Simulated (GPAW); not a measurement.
Planning a run of GPAW 26.7.0 on LiF (Griceite). The input:

```python
import json
import numpy as np
from gpaw.mpi import world
from gpaw.response.g0w0 import G0W0

gw = G0W0('full.gpw',
    filename='gw',
    kpts=[0],
    bands=(2, 6),
    ecut=250.0,
    integrate_gamma='WS',
    ppa=True,
    ecut_extrapolation=True)
gw.calculate()
res = {mode: {k: v for k, v in r.items() if k != 'sigma_eskwn'}
       for mode, r in gw.all_results.items()}

if world.rank == 0:
    with open('result.json', 'w') as f:
        json.dump(res, f, default=lambda x: x.tolist())
```

```sh
mpirun -n 4 gpaw python run.py
```

The stored states that it reads are on a 6×6×6 mesh. The structure is cubic, space group Fm-3m (No. 225). Conventional cell: a = 4.028 Å, b = 4.028 Å, c = 4.028 Å, α = 90.00°, β = 90.00°, γ = 90.00°. Nearest to Li lie 6 F at 2.01 Å. Nearest to F lie 6 Li at 2.01 Å. Farther neighbours and most contacts between anions are not listed.

How long will it take on 4 MPI ranks of Arm Neoverse V1, shared host, and how much memory?

It took 1.8 min; on shared hardware allow 54 s to 3.6 min. Peak host memory was 0.89 GiB.

The screening grows as filled bands × empty bands × pairs of k points, times the square of the screening basis for the matrix.

[Paths, hosts, dates, memory and timing lines, banners, echoed tables and standing remarks are left out of the program output.]

[Logs are printed without paths, hosts, clocks, repeated set-up lines and the standing remarks that a program may print on its own settings, such as how far it seeks lower states.]

[Runs of the session that timed out or met a known fault of the program may be left out.]

[Hosts, paths, dates, database ids (printed as entryN), source tags and the programs' standing remarks are cut or masked in the printed files.]
